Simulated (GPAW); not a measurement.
# Collinear magnetic orders of Mn2Ga2S5 with GPAW, part 2 of 2

Does Mn2Ga2S5 prefer parallel or opposed moments, or none?

GPAW 26.7.0; PBE with U = 4 eV on Mn d; plane waves with GPAW's PAW setups, scalar-relativistic.

So far. Step 2 (Run 1 (ferro ++)): After 14 cycles the largest moment stands at 4.46 μB.

## Step 3: Start 2: antiferro +-

Reversing part of the moments tests the sign of the couplings between them.

File order2.py:

```python
import json
import numpy as np
from ase import Atoms
from ase.parallel import paropen, parprint
from gpaw import GPAW

atoms = Atoms(['Mn', 'Mn', 'Ga', 'Ga', 'S', 'S', 'S', 'S', 'S'],
    cell=[[3.72795449, 0.0, 0.0],
         [-1.86397725, 3.22850329, 0.0],
         [0.0, 0.0, 15.333456]],
    scaled_positions=[[0.33333333, 0.66666667, 0.401899],
         [0.66666667, 0.33333333, 0.598101],
         [0.33333333, 0.66666667, 0.828604],
         [0.66666667, 0.33333333, 0.171396],
         [0.0, 0.0, 0.5],
         [0.33333333, 0.66666667, 0.68311],
         [0.66666667, 0.33333333, 0.31689],
         [0.33333333, 0.66666667, 0.105892],
         [0.66666667, 0.33333333, 0.894108]],
    pbc=True,
    magmoms=[4.5, -4.5, 0.0, 0.0, 0.0, 0.0, 0.0, 0.0, 0.0])
atoms.calc = GPAW(mode={'name': 'pw', 'ecut': 550},
    xc='PBE',
    kpts={'size': (8, 8, 2), 'gamma': True},
    occupations={'name': 'fermi-dirac', 'width': 0.05},
    convergence={'density': 1e-05, 'energy': 1e-05},
    maxiter=200,
    setups={'Mn': ':d,4.0'},
    symmetry={'tolerance': 1e-4},
    txt='order2.txt')
e = atoms.get_potential_energy(force_consistent=True)
res = {'free_energy': e, 'energy_sigma0': atoms.get_potential_energy(), 'fermi_energy': atoms.calc.get_fermi_level()}
res['moments'] = atoms.get_magnetic_moments().tolist()
res['total'] = atoms.get_magnetic_moment()
parprint('site moments (muB):', np.round(res['moments'], 3))
parprint(f"total moment: {res['total']:.3f} muB")
parprint(f'free energy: {e:.6f} eV')
atoms.calc.write('order2.gpw')
with paropen('results.json', 'w') as f:
    json.dump(res, f)
```

The run is started by

```console
> OMP_NUM_THREADS=1 mpirun -n 4 gpaw python order2.py > order2.log
```

Output:

```text
site moments (muB): [ 4.427 -4.427 -0.014  0.014  0.    -0.031  0.031  0.012 -0.012]
total moment: 0.000 muB
free energy: -50.052661 eV

--- order2.txt ---
Input parameters:
  mode=PW(ecut=550),
  convergence={'density': 1e-05, 'energy': 1e-05},
  kpts=MonkhorstPack(size=(8, 8, 2), gamma=True),
  maxiter=200,
  occupations=Occupations(name='fermi-dirac', width=0.05),
  setups={'Mn': ':d,4.0'},
  symmetry=Symmetry(tolerance=0.0001),
  xc=XC(name='PBE')

Diagonalizing LCAO Hamiltonian
Converting LCAO to pw mode

            S
        Ga

        S

            Mn

       SMn

            S

            Ga
        S

Atoms  # Å, Bohr magnetons
|   | symbol |         x |        y |         z |    initial magnetic moments |
|---|--------|-----------|----------|-----------|-----------------------------|
| 0 |     Mn | -0.000000 | 2.152336 |  6.162501 | ( 0.0000,  0.0000,  4.5000) |
| 1 |     Mn |  1.863977 | 1.076168 |  9.170955 | ( 0.0000,  0.0000, -4.5000) |
| 2 |     Ga | -0.000000 | 2.152336 | 12.705363 | ( 0.0000,  0.0000,  0.0000) |
| 3 |     Ga |  1.863977 | 1.076168 |  2.628093 | ( 0.0000,  0.0000,  0.0000) |
| 4 |      S |  0.000000 | 0.000000 |  7.666728 | ( 0.0000,  0.0000,  0.0000) |
| 5 |      S | -0.000000 | 2.152336 | 10.474437 | ( 0.0000,  0.0000,  0.0000) |
| 6 |      S |  1.863977 | 1.076168 |  4.859019 | ( 0.0000,  0.0000,  0.0000) |
| 7 |      S | -0.000000 | 2.152336 |  1.623690 | ( 0.0000,  0.0000,  0.0000) |
| 8 |      S |  1.863977 | 1.076168 | 13.709766 | ( 0.0000,  0.0000,  0.0000) |

Unit cell  # Å
| periodic |         x |        y |         z |   lengths |     angles |
|----------|-----------|----------|-----------|-----------|------------|
|      yes |  3.727954 | 0.000000 |  0.000000 |  3.727954 |  90.000000 |
|      yes | -1.863977 | 3.228503 |  0.000000 |  3.727954 |  90.000000 |
|      yes |  0.000000 | 0.000000 | 15.333456 | 15.333456 | 120.000000 |

Number of symmetries: 6

BZ-sampling:
  Number of BZ points: 128
  Number of IBZ points: 20

  Monkhorst-Pack size: [8, 8, 2]
  Monkhorst-Pack shift: [0.0625, 0.0625, 0.25]

Plane wave coefficients: 5432
Cutoff: 550.0 eV

Spin-components: 2 (collinear spins)
Bands:           44
Projectors:      47
Spin-degeneracy: 1
Datatype:        complex128

Parallelization:
  kpt:    4
  domain: 1
  band:   1

Density:
  Valence electrons: 66.0
  Components: 2
  Grid points: [21 21 84]
  Charge: 0.0  # |e|

Potential:
  Grid points: [21 21 84]

[... setups left out ...]
Reference energy: -223085.618691  # eV

eigensolver:
  PPCG
  Converge bands: occupied
  niter=2

density mixing:
  MSR1-Mixer
  Pratt-step length: 0.05
  Maximum mixing coefficient: 0.75
  Old densities: 10
  SVD Regularization: 0.005
  Good broyden scale: 1.0
  Trust region scale: 1.0
  Backstep threshold: 4.0
  History deletion threshold: 6.0
  Fourier metric: weight=20.0, sigma=0.015

occupation numbers:
  Fermi-Dirac:
    width: 0.0500  # eV

poisson solver:
  ecut: 4400.0  # eV

xc functional:
  name: PBE with 2 nearest neighbor stencil

convergence criteria:
- Maximum integral of absolute [dens]ity change: 1e-05 electrons / valence electron
- Maximum [total energy] change in last 3 cyles: 1e-05 eV / valence electron
- Maximum integral of absolute [eigenst]ate change: 4e-08 eV^2 / valence electron
maximum number of iterations: 200

SCF iterations
|iter     |      energy | eigst |  dens |  magmom |
|---------|-------------|-------|-------|---------|
|iter:   1|       0s |  -50.981188 | +0.17 |       |  +0.0000|
|iter:   2|       3s |  -50.779191 | -1.20 | -0.97 |  +0.0000|
|iter:   3|       7s |  -50.204368 | -1.05 | -1.02 |  -0.0000|
|iter:   4|      10s |  -50.108072 | -1.55 | -1.37 |  +0.0000|
|iter:   5|      13s |  -50.124946 | -1.47 | -1.66 |  +0.0000|
|iter:   6|      16s |  -50.051979 | -1.85 | -1.89 |  +0.0000|
|iter:   7|      19s |  -50.052551 | -3.21 | -2.20 |  +0.0000|
|iter:   8|      23s |  -50.052512c| -4.29 | -2.89 |  +0.0000|
|iter:   9|      26s |  -50.052555c| -5.13 | -3.20 |  +0.0000|
|iter:  10|      29s |  -50.052560c| -5.95 | -3.64 |  +0.0000|
|iter:  11|      32s |  -50.052561c| -6.54 | -4.09 |  -0.0000|
|iter:  12|      35s |  -50.052562c| -7.30 | -4.51 |  +0.0000|
|iter:  13|      38s |  -50.052562c| -7.70c| -4.91 |  -0.0000|
|iter:  14|      40s |  -50.052562c| -7.98c| -5.43c|  +0.0000|

Converged in 14 steps
Energy contributions relative to reference atoms: (reference = -223085.618691)

Energy contributions:
  Kinetic:          96.468460
  Coulomb:         -84.135917
  Zero:              0.586905
  External:          0.000000
  Xc:              -62.971909
  Entropy:          -0.000198
  Spinorbit:         0.000000
  ----------------------------
  Free energy:     -50.052661
  Extrapolated:    -50.052562

dipole moment: (-5.972445, -10.344579, -0.000218)  # |e|*Ang

Total magnetic moment: (0.000000, 0.000000, 0.000000)

Local magnetic moments
|        x |        y |         z |
|----------|----------|-----------|
| 0.000000 | 0.000000 |  4.427133 |  # Mn   0
| 0.000000 | 0.000000 | -4.427133 |  # Mn   1
| 0.000000 | 0.000000 | -0.013740 |  # Ga   2
| 0.000000 | 0.000000 |  0.013740 |  # Ga   3
| 0.000000 | 0.000000 |  0.000000 |  # S    4
| 0.000000 | 0.000000 | -0.031152 |  # S    5
| 0.000000 | 0.000000 |  0.031152 |  # S    6
| 0.000000 | 0.000000 |  0.011953 |  # S    7
| 0.000000 | 0.000000 | -0.011953 |  # S    8

Fermi level: 5.359
Eigenvalues  # (at kpt = [0.000, 0.000, 0.000])
| band index |      eig [eV] | occ [0-1] |      eig [eV] | occ [0-1] |
|------------|---------------|-----------|---------------|-----------|
|          0 |       -75.657 |     1.000 |       -75.657 |     1.000 |
|        ... |               |           |               |           |
|         25 |         2.537 |     1.000 |         2.537 |     1.000 |
|         26 |         3.419 |     1.000 |         3.419 |     1.000 |
|         27 |         3.419 |     1.000 |         3.419 |     1.000 |
|         28 |         3.718 |     1.000 |         3.718 |     1.000 |
|         29 |         4.304 |     1.000 |         4.304 |     1.000 |
|         30 |         4.304 |     1.000 |         4.304 |     1.000 |
|         31 |         5.074 |     0.997 |         5.074 |     0.997 |
|         32 |         5.074 |     0.997 |         5.074 |     0.997 |
|         33 |         5.553 |     0.020 |         5.553 |     0.020 |
|         34 |         6.060 |     0.000 |         6.060 |     0.000 |
|         35 |         8.457 |     0.000 |         8.457 |     0.000 |
|         36 |         8.644 |     0.000 |         8.644 |     0.000 |
|         37 |         8.646 |     0.000 |         8.646 |     0.000 |
|         38 |         8.821 |     0.000 |         8.821 |     0.000 |
|         39 |         9.012 |     0.000 |         9.012 |     0.000 |
|         40 |         9.014 |     0.000 |         9.014 |     0.000 |
|        ... |               |           |               |           |
|         43 |         9.889 |     0.000 |         9.889 |     0.000 |

Gap: 0.479 eV
Transition (v -> c):
  (s=0, k=1, n=32, [0.00, 0.00, 0.50]) -> (s=0, k=0, n=33, [0.00, 0.00, 0.00])
Direct/indirect transitions are different
Direct gap: 0.479 eV
Transition at: (s=0, k=0, n=32, [0.00, 0.00, 0.00])
```

Elapsed: 48 s, on 4 MPI ranks of Intel Xeon Platinum 8488C (Sapphire Rapids), shared host; peak memory 1.2 GiB; 3.2 min of CPU time.

Spin moment in the augmentation sphere by atom:

```
atom  spin moment in the augmentation sphere (μB)
 Mn1                                         4.43
 Mn2                                        -4.43
 Ga3                                        -0.01
 Ga4                                         0.01
  S5                                         0.00
  S6                                        -0.03
  S7                                         0.03
  S8                                         0.01
  S9                                        -0.01
```

Numbers from this step:

* magnetization: 0 μB
* final state: antiferromagnetic

It lies 23.4 meV a seeded atom under the first start, and its largest moment is 4.43 μB against 4.46 μB.

## Step 4: Run 3 (no spin polarisation)

A run without seeds gives the energy of the state without moments.

nospin.py is the script of step 3 with these lines changed:

```diff
@@ -19,4 +19,3 @@
          [0.66666667, 0.33333333, 0.894108]],
-    pbc=True,
-    magmoms=[4.5, -4.5, 0.0, 0.0, 0.0, 0.0, 0.0, 0.0, 0.0])
+    pbc=True)
 atoms.calc = GPAW(mode={'name': 'pw', 'ecut': 550},
@@ -29,11 +28,7 @@
     symmetry={'tolerance': 1e-4},
-    txt='order2.txt')
+    txt='nospin.txt')
 e = atoms.get_potential_energy(force_consistent=True)
 res = {'free_energy': e, 'energy_sigma0': atoms.get_potential_energy(), 'fermi_energy': atoms.calc.get_fermi_level()}
-res['moments'] = atoms.get_magnetic_moments().tolist()
-res['total'] = atoms.get_magnetic_moment()
-parprint('site moments (muB):', np.round(res['moments'], 3))
-parprint(f"total moment: {res['total']:.3f} muB")
 parprint(f'free energy: {e:.6f} eV')
-atoms.calc.write('order2.gpw')
+atoms.calc.write('nospin.gpw')
 with paropen('results.json', 'w') as f:
```

The run is started by

```console
> OMP_NUM_THREADS=1 mpirun -n 4 gpaw python nospin.py > nospin.log
```

Output:

```text
free energy: -40.873197 eV

--- nospin.txt ---
Input parameters:
  mode=PW(ecut=550),
  convergence={'density': 1e-05, 'energy': 1e-05},
  kpts=MonkhorstPack(size=(8, 8, 2), gamma=True),
  maxiter=200,
  occupations=Occupations(name='fermi-dirac', width=0.05),
  setups={'Mn': ':d,4.0'},
  symmetry=Symmetry(tolerance=0.0001),
  xc=XC(name='PBE')

Diagonalizing LCAO Hamiltonian
Converting LCAO to pw mode

            S
[...]
|        ... |               |           |
|         24 |         3.047 |     2.000 |
|         25 |         3.541 |     2.000 |
|         26 |         3.588 |     2.000 |
|         27 |         4.092 |     2.000 |
[...]
|         37 |         7.247 |     0.000 |
|         38 |         8.269 |     0.000 |
|         39 |         8.269 |     0.000 |
|        ... |               |           |
|         43 |         9.682 |     0.000 |

No gap
No difference between direct/indirect transitions

[key lines of the parts left out:]
Free energy:     -40.873197
Converged in 23 steps
dipole moment: (-5.971806, -10.343472, -0.000218)  # |e|*Ang
Fermi level: 4.864
```

It took 43 s on 4 MPI ranks; peak memory 1 GiB.

Read from the output:

```
final state : non-magnetic (no spin polarisation)
```

It lies 4566 meV a seeded atom over the first start.

## Step 5: The states side by side

These are free energies at a smearing of 0.05 eV, so its entropy term is in the differences. They are divided by the number of seeded atoms, so that cells of unlike size compare.

Orders:

```
               start        final state  typed order kept  energy over the lowest (meV a seeded atom)  largest site moment (μB)  net moment (μB a primitive cell)  mesh matched  CPU time (s)
            ferro ++      ferromagnetic               yes                                       23.36                     4.464                             9.991           yes         214.3
        antiferro +-  antiferromagnetic               yes                                           0                     4.427                                 0           yes         192.2
no spin polarisation       non-magnetic                 -                                        4590                         0                                 0           yes         170.9
```

## Step 6: Outcome

| Item | Value |
| --- | --- |
| lowest state found | antiferromagnetic (typed antiferro +-) |
| largest site moment | 4.43 μB |
| next state | ferromagnetic, 23.4 meV a seeded atom higher |
| run without spin seeds, over the lowest | 4590 meV a seeded atom |

The lowest state found is antiferromagnetic, reached from the start antiferro +-, with moments up to 4.43 μB. The next state costs 23 meV a seeded atom. Under a U a spinless open shell is left with part-filled orbitals, which the U penalises, so its energy is no clean measure of what the moments gain. Only 3 starts are shown; other collinear patterns, canted and longer-period orders are not.

[Logs and program files are shortened in this print: banners, set-up blocks, solver, clock and traceback lines can be left out without a mark of their own.]

[Logs are printed without paths, hosts, clocks, repeated set-up lines and the standing remarks that a program may print on its own settings, such as how far it seeks lower states.]

[Hosts, paths, dates, database ids (printed as entryN), source tags and the programs' standing remarks are cut or masked in the printed files.]

[Where a cell is said to come from a database of computed structures, the database is the Materials Project.]
